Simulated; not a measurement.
**Charge state +1 of V_B-Se_P in BP (F-43m)**

Wanted: the geometry of V_B-Se_P at charge +1 in BP (F-43m), and the states that it brings. We take a cell of 54 host atoms with 1 site emptied and Se put on another atom's site.

Calculated with an electronic-structure code; plane-wave PAW DFT, r2SCAN; relaxation and single points of a defect supercell at fixed charge in a uniform background.

## 1. Starting point

The cell holds 53 atoms: 26 B, 26 P and 1 Se. Cell: a = 9.623 Å, b = 9.623 Å, c = 9.623 Å, α = 60.0°, β = 60.0°, γ = 60.0°. It derives from BP (space group F-43m). Nearest the centre at fractional (0.625, 0.292, 0.625): Se22 at 0.98 Å, P24 at 2.47 Å, P40 at 2.47 Å, P28 at 2.47 Å, B41 at 2.47 Å, B45 at 2.47 Å, B29 at 2.47 Å, B5 at 3.35 Å. The cell carries charge +1.

Known beforehand: the electronic dielectric constant, 9.31, and the static one, 9.42, computed on the host (DFPT, PBEsol, on the r2SCAN cell), and a cell off the functional's own equilibrium shifts the ionic part.

The cell's shortest repeat is 9.6 Å.

The run is spin-polarised, with the moment locked to 1 μB.

## 2. Geometry, r2SCAN

Random displacements of about 0.05 Å break the site symmetry at the start, so that the relaxation can reach a distorted minimum if there is one. Forces are taken on a 2×2×2 shifted mesh. The cell holds 1 electron fewer than the neutral one, with a uniform background that keeps it neutral on the whole. The electron count is odd, so at least one spin is unpaired; this run locks the moment at 1 μB.

File qp1_M1.relax/input.yaml:

```yaml
crystal:
  lattice:
    - [0.0, 6.80455623, 6.80455623]
    - [6.80455623, 0.0, 6.80455623]
    - [6.80455623, 6.80455623, 0.0]
  atoms:
    - { symbol: B, position: [0.0, 0.0, 0.0] }
    - { symbol: P, position: [0.25, 0.25, 0.25] }
    - { symbol: B, position: [0.0, 0.0, 0.33333333] }
    - { symbol: P, position: [0.25, 0.25, 0.58333333] }
    - { symbol: B, position: [0.0, 0.0, 0.66666667] }
    - { symbol: P, position: [0.25, 0.25, 0.91666667] }
    - { symbol: B, position: [0.0, 0.33333333, 0.0] }
    - { symbol: P, position: [0.25, 0.58333333, 0.25] }
    - { symbol: B, position: [0.0, 0.33333333, 0.33333333] }
    - { symbol: P, position: [0.25, 0.58333333, 0.58333333] }
    - { symbol: B, position: [0.0, 0.33333333, 0.66666667] }
    - { symbol: P, position: [0.25, 0.58333333, 0.91666667] }
    - { symbol: B, position: [0.0, 0.66666667, 0.0] }
    - { symbol: P, position: [0.25, 0.91666667, 0.25] }
    - { symbol: B, position: [0.0, 0.66666667, 0.33333333] }
    - { symbol: P, position: [0.25, 0.91666667, 0.58333333] }
    - { symbol: B, position: [0.0, 0.66666667, 0.66666667] }
    - { symbol: P, position: [0.25, 0.91666667, 0.91666667] }
    - { symbol: B, position: [0.33333333, 0.0, 0.0] }
    - { symbol: P, position: [0.58333333, 0.25, 0.25] }
    - { symbol: B, position: [0.33333333, 0.0, 0.33333333] }
    - { symbol: Se, position: [0.58333333, 0.25, 0.58333333] }
    - { symbol: B, position: [0.33333333, 0.0, 0.66666667] }
    - { symbol: P, position: [0.58333333, 0.25, 0.91666667] }
    - { symbol: B, position: [0.33333333, 0.33333333, 0.0] }
    - { symbol: P, position: [0.58333333, 0.58333333, 0.25] }
    - { symbol: B, position: [0.33333333, 0.33333333, 0.33333333] }
    - { symbol: P, position: [0.58333333, 0.58333333, 0.58333333] }
    - { symbol: B, position: [0.33333333, 0.33333333, 0.66666667] }
    - { symbol: P, position: [0.58333333, 0.58333333, 0.91666667] }
    - { symbol: B, position: [0.33333333, 0.66666667, 0.0] }
    - { symbol: P, position: [0.58333333, 0.91666667, 0.25] }
    - { symbol: B, position: [0.33333333, 0.66666667, 0.33333333] }
    - { symbol: P, position: [0.58333333, 0.91666667, 0.58333333] }
    - { symbol: B, position: [0.33333333, 0.66666667, 0.66666667] }
    - { symbol: P, position: [0.58333333, 0.91666667, 0.91666667] }
    - { symbol: B, position: [0.66666667, 0.0, 0.0] }
    - { symbol: P, position: [0.91666667, 0.25, 0.25] }
    - { symbol: B, position: [0.66666667, 0.0, 0.33333333] }
    - { symbol: P, position: [0.91666667, 0.25, 0.58333333] }
    - { symbol: B, position: [0.66666667, 0.0, 0.66666667] }
    - { symbol: P, position: [0.91666667, 0.25, 0.91666667] }
    - { symbol: B, position: [0.66666667, 0.33333333, 0.0] }
    - { symbol: P, position: [0.91666667, 0.58333333, 0.25] }
    - { symbol: B, position: [0.66666667, 0.33333333, 0.33333333] }
    - { symbol: P, position: [0.91666667, 0.58333333, 0.58333333] }
    - { symbol: P, position: [0.91666667, 0.58333333, 0.91666667] }
    - { symbol: B, position: [0.66666667, 0.66666667, 0.0] }
    - { symbol: P, position: [0.91666667, 0.91666667, 0.25] }
    - { symbol: B, position: [0.66666667, 0.66666667, 0.33333333] }
    - { symbol: P, position: [0.91666667, 0.91666667, 0.58333333] }
    - { symbol: B, position: [0.66666667, 0.66666667, 0.66666667] }
    - { symbol: P, position: [0.91666667, 0.91666667, 0.91666667] }
  host:
    repeats: [3, 3, 3]
    atoms:
      - { symbol: B, position: [0.0, 0.0, 0.0] }
      - { symbol: P, position: [0.75, 0.75, 0.75] }
total_charge: 1
basis:
  ecutwfc: 500
  xc_grid: 2
hamiltonian:
  xc: r2scan
  pseudopotentials: { kind: paw, paw: { folder: soft_1 } }
kpoints:
  mp_grid: { grid: [2, 2, 2], shift: [0.5, 0.5, 0.5] }
magnetization:
  spin_polarized: true
  initial_magnetization: 1
  spin_locking: { lock_magnetization: hard }
scf:
  occupations: { method: fixed }
  max_iter: 80
output:
  forces: true
  charged_corrections:
    epsilon: 9.31
    static_epsilon: 9.42
    defect_position: [0.625, 0.291667, 0.625]
relax:
  f_tol: 0.02
  max_steps: 80
  random_displacement: { amplitude: 0.05, seed: 3713 }
checkpoint:
  write: "../qp1_M1.relax.run"
  compress: false
  write_wavefunctions: true
  write_every: 100000
```

The run is started by

```bash
dft run input.yaml --threads 4 --pin off --max-ram 7536MiB --backend cpu --events-out ev --progress --plain --runs-dir out
```

Numbers of over 12 decimals in the logs are rounded to 6 here.

The log of the run:

```text
[... repeated set-up lines and file paths are left out, and long positions are rounded to six places ...]
Warning: This run holds its total moment fixed (magnetization.spin_locking.lock_magnetization: hard) and mixes its density by anderson or broyden (scf.mixing.algorithm, typed or taken by auto). [...]
Engine: dft, aarch64-unknown-linux-gnu
Pseudopotentials: kind: paw
Pseudopotential: B, paw, valence charge 3, recommended cutoff 500 eV (meta_gga), soft_1/B.paw
Pseudopotential: P, paw, valence charge 5, recommended cutoff 500 eV (meta_gga), soft_1/P.paw
Pseudopotential: Se, paw, valence charge 16, recommended cutoff 500 eV (meta_gga), soft_1/Se.paw
Functional definition: r2SCAN
  parameter k0 = 0.174
  parameter k1 = 0.065
  parameter a1 = 4.9479
  exchange = r2scan_x(k0 = k0, k1 = k1, a1 = a1)
  correlation = r2scan_c
Crystal: 53 atoms, lattice volume = 630.129 Å³
Basis set: ecut = 500 eV, 16049 PW (Γ), exchange–correlation on 144×144×144 points (8 copies of the dense FFT grid, shifted against one another)
Bands: 165, of which v1, the nominal top of the filled ones, is band 112 counted from 1 (111 counted from 0)
Symmetry: 1 space group operations
k-points: 4 of 8 (time reversal used)
Non-local potential: B, projectors of the file, l = 0: 2, l = 1: 2, l = 2: 1
Non-local potential: P, projectors of the file, l = 0: 2, l = 1: 2, l = 2: 1
Non-local potential: Se, projectors of the file, l = 0: 2, l = 1: 2, l = 2: 3, l = 3: 1
PAW form: soft (Blöchl's): semilocal exchange-correlation on the pseudo side does not see the compensation charge
PAW frozen core: B, regenerated for the run's functional (the file was generated under x = pbe(κ = 0.804, μ = 0.219515), c = pbe(β = 0.066725))
PAW frozen core: P, regenerated for the run's functional (the file was generated under x = pbe(κ = 0.804, μ = 0.219515), c = pbe(β = 0.066725))
PAW frozen core: Se, regenerated for the run's functional (the file was generated under x = pbe(κ = 0.804, μ = 0.219515), c = pbe(β = 0.066725))
PAW one-centre angular grid: B, 302 points (default); XC on 223 of its mesh's 2233 points in the sphere
PAW one-centre angular grid: P, 302 points (default); XC on 160 Gauss nodes
PAW one-centre angular grid: Se, 590 points (default); XC on 160 Gauss nodes
Initial density: superposition of atomic densities (chi_scale 0.1, normalization cell, long waves kept (reshape's long-wave potential 0.22 eV rms))
Starting moments: Σ|m| = 1 μB on 53 of 53 sites
Initial wavefunctions: pseudopotential atomic-orbital guess
Functional: x = r2scan, c = r2scan; τ floored in thin density (d = 2e-4 eV/Å³)
SCF iter   1: F=—  HF=-29329.006682 eV  |F-HF|=—  |Δ(HF+E_count)|=         —  Δρ=4.31e-2 (↑4.23e-2 ↓4.31e-2)  dr2=5.91e1  dr2_τ=1.38e0  dr2_m=3.53e-2  M=1.000 μB ∫|m|=1.007 μB  β_m=1.20  ethr=3.10e-3  ⟨swp⟩=5.0  Hψ=4697  notcnv=0  defer=398
preconditioner: auto → Resta (q_TF=auto, 2.295 Å⁻¹)  ε∞=4.5  [insulator: Δε(μ)=0.055 eV  Ē_g=11.601 eV  n_scr=136 (ndim 8)  ℏωp=21.6 eV  f_vac=0.000  ε∞_Penn≈4.5]
spin=Collinear: Resta preconditioning applied to the charge; magnetization (m = ρ↑ − ρ↓) channel mixes plain (no charge-response kernel on spin).
SCF iter   2: F=—  HF=-29320.780171 eV  |F-HF|=—  |Δ(HF+E_count)|=    8.23e0  Δρ=2.92e-2 (↑2.92e-2 ↓2.92e-2)  dr2=2.49e1  dr2_τ=4.58e-2  dr2_m=1.72e-3  M=1.000 μB ∫|m|=1.060 μB  β_m=1.20  ethr=3.10e-3  ⟨swp⟩=3.0  Hψ=2109  notcnv=0  defer=410  κ⁻¹=1.0e0(r=1)
SCF iter   3: F=—  HF=-29316.836847 eV  |F-HF|=—  |Δ(HF+E_count)|=    3.94e0  Δρ=1.07e-2 (↑1.05e-2 ↓1.07e-2)  dr2=2.64e0  dr2_τ=9.65e-3  dr2_m=1.75e-3  M=1.000 μB ∫|m|=1.126 μB  β_m=1.20  ethr=3.10e-3  ⟨swp⟩=3.4  Hψ=2141  notcnv=0  defer=410  κ⁻¹=4.9e-2(r=2)
SCF iter   4: F=—  HF=-29316.748415 eV  |F-HF|=—  |Δ(HF+E_count)|=   8.84e-2  Δρ=5.95e-3 (↑5.91e-3 ↓5.95e-3)  dr2=9.33e-1  dr2_τ=2.75e-3  dr2_m=1.24e-4  M=1.000 μB ∫|m|=1.130 μB  β_m=1.20  ethr=1.18e-3  ⟨swp⟩=2.0  Hψ=1292  notcnv=0  defer=412  κ⁻¹=8.3e-3(r=3)
SCF iter   5: F=—  HF=-29316.725434 eV  |F-HF|=—  |Δ(HF+E_count)|=   2.30e-2  Δρ=1.28e-3 (↑1.28e-3 ↓1.23e-3)  dr2=4.60e-2  dr2_τ=4.83e-4  dr2_m=5.04e-4  M=1.000 μB ∫|m|=1.134 μB  β_m=1.20  ethr=4.18e-4  ⟨swp⟩=2.6  Hψ=1845  notcnv=0  defer=412  κ⁻¹=1.6e-4(r=4)
SCF iter   6: F=—  HF=-29316.724507 eV  |F-HF|=—  |Δ(HF+E_count)|=   9.27e-4  Δρ=7.61e-4 (↑7.43e-4 ↓7.61e-4)  dr2=1.25e-2  dr2_τ=8.89e-5  dr2_m=6.49e-5  M=1.000 μB ∫|m|=1.130 μB  β_m=1.20  ethr=2.06e-5  ⟨swp⟩=3.0  Hψ=1883  notcnv=0  defer=412  κ⁻¹=1.3e-4(r=5)
SCF iter   7: F=—  HF=-29316.727920 eV  |F-HF|=—  |Δ(HF+E_count)|=   3.41e-3  Δρ=4.09e-4 (↑4.09e-4 ↓4.09e-4)  dr2=2.32e-3  dr2_τ=4.82e-5  dr2_m=1.36e-5  M=1.000 μB ∫|m|=1.125 μB  β_m=1.20  ethr=5.62e-6  ⟨swp⟩=2.2  Hψ=1921  notcnv=0  defer=412  κ⁻¹=2.8e-5(r=6)
SCF iter   8: F=—  HF=-29316.728863 eV  |F-HF|=—  |Δ(HF+E_count)|=   9.43e-4  Δρ=1.65e-4 (↑1.65e-4 ↓1.60e-4)  dr2=3.42e-4  dr2_τ=5.67e-6  dr2_m=6.80e-6  M=1.000 μB ∫|m|=1.123 μB  β_m=1.20  ethr=1.04e-6  ⟨swp⟩=2.0  Hψ=2221  notcnv=0  defer=412  κ⁻¹=6.9e-6(r=7)
SCF iter   9: F=—  HF=-29316.729112 eV  |F-HF|=—  |Δ(HF+E_count)|=   2.49e-4  Δρ=6.62e-5 (↑6.62e-5 ↓6.30e-5)  dr2=7.55e-5  dr2_τ=4.82e-7  dr2_m=1.62e-6  M=1.000 μB ∫|m|=1.123 μB  β_m=1.20  ethr=1.53e-7  ⟨swp⟩=2.0  Hψ=1809  notcnv=0  defer=412  κ⁻¹=1.5e-6(r=8)
SCF iter  10: F=—  HF=-29316.729151 eV  |F-HF|=—  |Δ(HF+E_count)|=   3.92e-5  Δρ=3.24e-5 (↑3.24e-5 ↓2.51e-5)  dr2=1.35e-5  dr2_τ=9.02e-8  dr2_m=1.15e-6  M=1.000 μB ∫|m|=1.125 μB  β_m=1.20  ethr=3.39e-8  ⟨swp⟩=2.6  Hψ=1814  notcnv=0  defer=412  κ⁻¹=4.3e-7(r=8)
SCF iter  11: F=—  HF=-29316.729160 eV  |F-HF|=—  |Δ(HF+E_count)|=   9.29e-6  Δρ=2.24e-5 (↑2.24e-5 ↓1.44e-5)  dr2=4.96e-6  dr2_τ=4.64e-8  dr2_m=7.10e-7  M=1.000 μB ∫|m|=1.124 μB  β_m=1.20  ethr=4.48e-9  ⟨swp⟩=5.0  Hψ=3840  notcnv=0  κ⁻¹=1.1e-6(r=8)
SCF iter  12: F=—  HF=-29316.729168 eV  |F-HF|=—  |Δ(HF+E_count)|=   8.08e-6  Δρ=1.82e-5 (↑1.82e-5 ↓1.06e-5)  dr2=2.73e-6  dr2_τ=2.16e-8  dr2_m=5.70e-7  M=1.000 μB ∫|m|=1.124 μB  β_m=1.20  ethr=2.22e-9  ⟨swp⟩=5.0  Hψ=3852  notcnv=0  κ⁻¹=3.3e-7(r=8)
SCF iter  13: F=—  HF=-29316.729175 eV  |F-HF|=—  |Δ(HF+E_count)|=   6.83e-6  Δρ=1.65e-5 (↑1.65e-5 ↓8.99e-6)  dr2=2.35e-6  dr2_τ=1.43e-8  dr2_m=4.62e-7  M=1.000 μB ∫|m|=1.125 μB  β_m=1.20  ethr=1.22e-9  ⟨swp⟩=5.0  Hψ=3719  notcnv=0  κ⁻¹=1.6e-6(r=8)
SCF iter  14: F=—  HF=-29316.729182 eV  |F-HF|=—  |Δ(HF+E_count)|=   6.62e-6  Δρ=1.48e-5 (↑1.48e-5 ↓8.00e-6)  dr2=1.94e-6  dr2_τ=1.13e-8  dr2_m=3.63e-7  M=1.000 μB ∫|m|=1.125 μB  β_m=1.20  ethr=1.05e-9  ⟨swp⟩=5.0  Hψ=3727  notcnv=0  κ⁻¹=4.2e-6(r=8)
[...]
SCF iter   1: F=—  HF=-29318.210479 eV  |F-HF|=—  |Δ(HF+E_count)|=         —  Δρ=1.22e-5 (↑1.22e-5 ↓1.14e-5)  dr2=3.03e-6  dr2_τ=2.94e-7  dr2_m=1.34e-7  M=1.000 μB ∫|m|=1.127 μB  β_m=1.20  ethr=1.50e-8  ⟨swp⟩=4.9  Hψ=2581  notcnv=0  defer=412
SCF iter   2: F=—  HF=-29318.210480 eV  |F-HF|=—  |Δ(HF+E_count)|=   1.15e-6  Δρ=8.90e-6 (↑8.90e-6 ↓8.30e-6)  dr2=1.49e-6  dr2_τ=3.75e-9  dr2_m=5.21e-8  M=1.000 μB ∫|m|=1.127 μB  β_m=1.20  ethr=1.36e-9  ⟨swp⟩=2.0  Hψ=1906  notcnv=0  defer=412  κ⁻¹=1.0e0(r=1)
SCF iter   3: F=—  HF=-29318.210480 eV  |F-HF|=—  |Δ(HF+E_count)|=   3.67e-7  Δρ=4.75e-6 (↑4.75e-6 ↓4.19e-6)  dr2=3.14e-7  dr2_τ=8.99e-10  dr2_m=1.73e-8  M=1.000 μB ∫|m|=1.127 μB  β_m=1.20  ethr=6.68e-10  ⟨swp⟩=3.0  Hψ=1804  notcnv=0  defer=412  κ⁻¹=1.8e-1(r=2)
SCF iter   4: F=—  HF=-29318.210480 eV  |F-HF|=—  |Δ(HF+E_count)|=   2.47e-7  Δρ=2.22e-6 (↑2.22e-6 ↓1.99e-6)  dr2=7.43e-8  dr2_τ=2.49e-10  dr2_m=3.98e-9  M=1.000 μB ∫|m|=1.127 μB  β_m=1.20  ethr=4.48e-11  ⟨swp⟩=3.0  Hψ=4526  notcnv=0  κ⁻¹=1.0e-2(r=3)
SCF iter   5: F=—  HF=-29318.210480 eV  |F-HF|=—  |Δ(HF+E_count)|=   9.86e-8  Δρ=1.06e-6 (↑1.06e-6 ↓9.40e-7)  dr2=1.78e-8  dr2_τ=6.76e-11  dr2_m=7.35e-10  M=1.000 μB ∫|m|=1.127 μB  β_m=1.20  ethr=3.33e-11  ⟨swp⟩=5.2  Hψ=3994  notcnv=0  κ⁻¹=2.4e-3(r=4)
SCF iter   6: F=-29318.210480 eV  HF=-29318.210480 eV  |F-HF|=4.40e-9  |Δ(HF+E_count)|=   2.18e-8  Δρ=6.50e-7 (↑6.50e-7 ↓5.89e-7)  dr2=7.26e-9  dr2_τ=3.20e-11  dr2_m=1.80e-10  M=1.000 μB ∫|m|=1.127 μB  ethr=7.99e-12  ⟨swp⟩=4.6  Hψ=3306  notcnv=0
SCF 11 converged in 6 iterations: F = -29318.210480 eV  dr2 = 7.26e-9
relax step  11: F+E_penalty+E_count = -29318.21048043 eV  Δ(F+E_penalty+E_count) = -2.140e-6 eV  max|allowed force component| = 1.898e-3 eV/Å  Δτ_max = 0.0004 Å  (6 SCF iters, accepted)
NSCF: frozen V_eff on 4 k-points
the band table was solved once a step of the walk had ended and its energy, with any forces and stress, was formed, with the checks that follow a solve (7926 applications of the Hamiltonian). They found nothing against the state; [...]
iter 1 solved again at ethr=3.26e-12 eV; its pass at ethr=3.10e-3 eV (dr2=7.26e-9 eV) is discarded
SCF iter   1: F=—  HF=-29318.210480 eV  |F-HF|=—  |Δ(HF+E_count)|=         —  Δρ=6.51e-7 (↑6.51e-7 ↓5.89e-7)  dr2=7.26e-9  dr2_τ=3.21e-11  dr2_m=1.83e-10  M=1.000 μB ∫|m|=1.127 μB  β_m=1.20  ethr=3.26e-12  ⟨swp⟩=1.0  Hψ=3672  notcnv=0
SCF iter   2: F=-29318.210480 eV  HF=-29318.210480 eV  |F-HF|=3.16e-9  |Δ(HF+E_count)|=   2.82e-9  Δρ=5.15e-7 (↑5.15e-7 ↓4.78e-7)  dr2=4.72e-9  dr2_τ=1.25e-11  dr2_m=9.80e-11  M=1.000 μB ∫|m|=1.127 μB  ethr=3.25e-12  ⟨swp⟩=3.0  Hψ=2247  notcnv=0
SCF 12 converged in 2 iterations: F = -29318.210480 eV  dr2 = 4.72e-9
NSCF: frozen V_eff on 4 k-points
the band table was solved once a step of the walk had ended and its energy, with any forces and stress, was formed, with the checks that follow a solve (4973 applications of the Hamiltonian). They found nothing against the state; [...]
SCF converged after 2 iterations
Stability not checked: this state was not tested for a lower state beside it, because the mixer in use, unlike msr1, does not test its closes by its own steps (another_mixer; see scf.mixing.algorithm and scf.lower_state_search)
Magnetization: 1.0000 μB (112.0000 up, 111.0000 down)
Absolute magnetization: 1.1290 μB (∫|ρ↑−ρ↓|, with the PAW one-centre terms)
Spin contamination: 0.0230 ħ² per cell (⟨S²⟩ above its minimum at these occupations)
Per-site moments (μB) at R_I (Å): [(-0.000523131, 0.808551), (0.017218, 0.807671), (0.000201046, 0.809059), [... 50 left out ...]
Free energy (F): -29318.210480 eV
Harris-Foulkes:  -29318.210480 eV  (|F-HF|=3.16e-9)
Internal energy: -29318.210480 eV  (E = F + TS)
E sigma→0 (E₀):  -29318.210480 eV
Fermi energy:    9.375558 (↑ 9.665391, ↓ 8.707935) eV
--- Per-component energies (eV) ---
  E_band       = 92.700751
  E_kinetic    = 3227.417789
  E_local      = -4847.375787  (includes V_loc(G=0)·N_el)
  E_nonlocal   = 655.737693
  E_hartree    = 2151.410948
  E_xc         = -2707.188385
  E_vxc        = -2913.238627  (∫ρ·V_xc dr)
  E_paw        = -18927.374079  (= ΣΔE_a)
  E_vpaw       = -465.295152  (= ΣTr[D̂ρ^β])
  E_aug_tail   = 0.000003  (compensation charges beyond the density's cutoff)
  E_vtau       = 132.632995  (kinetic-family band-sum trace: ∫τ·v_τ [+ j·A + Jᵃ·Aᵃ] dr)
  E_ewald      = -8866.232507
  E_core_change = -4.606156  (= ΣΔE_core)
  E_smearing   = -0.000000  (= −TS)
  E_closure    = -0.000000  (closes the sum)
  E_deformation_potential = 16.155697  (in the stress; not in F)
  Σ components = -29318.210480   (vs F -29318.210480, Δ=0.00e0)
--- Forces (eV/Å), atoms counted from 1 ---
  atom   1  B     -0.00002065     0.00012025     0.00003628
  atom   2  P      0.00032192    -0.00030116    -0.00009036
  [... 2 atoms left out ...]
  atom   5  B     -0.00072935     0.00080691     0.00033882
  [... 16 atoms left out ...]
  atom  22  Se    -0.00023819    -0.00055338     0.00058483
  [... 1 atom left out ...]
  atom  24  P     -0.00002697    -0.00061558     0.00189851
  [... 3 atoms left out ...]
  atom  28  P      0.00129661    -0.00024278    -0.00053998
  atom  29  B     -0.00000355     0.00008882    -0.00029568
  [... 7 atoms left out ...]
  atom  37  B     -0.00060832     0.00056675    -0.00032023
  [... 2 atoms left out ...]
  atom  40  P      0.00052973     0.00064619    -0.00062005
  atom  41  B     -0.00020878     0.00031496    -0.00026519
  [... 3 atoms left out ...]
  atom  45  B     -0.00020749     0.00004110    -0.00052984
  [... 5 atoms left out ...]
  atom  51  P      0.00008072    -0.00001904    -0.00013371
  [... 2 atoms left out ...]
  max |Σ_I F_I| component: 4.62e-3 eV/Å
--- Charged-cell corrections in eV (Makov–Payne, q = +1.000 e, ε = 9.420) ---
  F (periodic)     = -29318.210480  (uncorrected; the corrections below are reported, never added to it)
  E_corr1          = +0.257494  (monopole, q²α_M/2εL)
  F Makov-Payne    = -29317.952986  (F + E_corr1; no measured alignment; for a localised charge, not one spread in a band: unchecked)
  no potential alignment in this run, which stands beside a crystal: run the host's input off dft write-host-input, and read the two finished runs by dft place-levels (neither reads a slab, a wire or a sheet, whose cell leaves a vacuum)
--- Band table (eV; the first three rows and the last of 8) ---
  k-point 0 ↑: bands = ["-40.2024", "-40.2021", "-40.1316", "-40.1305", [... 157 left out ...] "15.3337", "15.3488", "15.5168", "15.7901"]
  k-point 1 ↑: bands = ["-40.2024", "-40.2021", "-40.1316", "-40.1305", [... 157 left out ...] "15.5471", "15.5664", "15.6409", "15.7151"]
  [... further k-points left out ...]
--- Relaxed structure (11 steps of the walk, 11 accepted, 0 SCFs on fresh bases) ---
  F+E_penalty+E_count = -29318.21048043 eV   max|allowed force component| = 1.898e-3 eV/Å
  atoms:
    - { symbol: B, position: [-0.000745, 0.001251, -0.000851] }
    - { symbol: P, position: [0.249734, 0.250396, 0.249642] }
    [... 2 atoms left out ...]
    - { symbol: B, position: [-0.003609, 0.002020, 0.666992] }
    [... 16 atoms left out ...]
    - { symbol: Se, position: [0.586050, 0.252871, 0.586032] }
    [... 1 atom left out ...]
    - { symbol: P, position: [0.580139, 0.250423, 0.924940] }
    [... 3 atoms left out ...]
    - { symbol: P, position: [0.582868, 0.590655, 0.582588] }
    - { symbol: B, position: [0.324309, 0.335889, 0.668014] }
    [... 7 atoms left out ...]
    - { symbol: B, position: [0.667088, 0.001897, -0.003599] }
    [... 2 atoms left out ...]
    - { symbol: P, position: [0.924841, 0.250632, 0.580062] }
    - { symbol: B, position: [0.667969, -0.008195, 0.667888] }
    [... 3 atoms left out ...]
    - { symbol: B, position: [0.668102, 0.335895, 0.324252] }
    [... 5 atoms left out ...]
    - { symbol: P, position: [0.916882, 0.916989, 0.582038] }
    [... 2 atoms left out ...]
```

Wall time 13 min (4 threads of Arm Neoverse V1, shared host); peak memory 3.6 GiB.

(Continued in part 2 of 2.)

[Logs are printed without paths, hosts, clocks, repeated set-up lines and the standing remarks that a program may print on its own settings, such as how far it seeks lower states.]

[Hosts, paths, dates, database ids (printed as entryN), source tags and the programs' standing remarks are cut or masked in the printed files.]

[A defect's name tells the site on which it was built; relaxed atoms can leave that site.]

[For some hosts the program warned that the k-mesh of the response run may be too coarse for force constants and the static dielectric constant; such warnings are not shown here.]
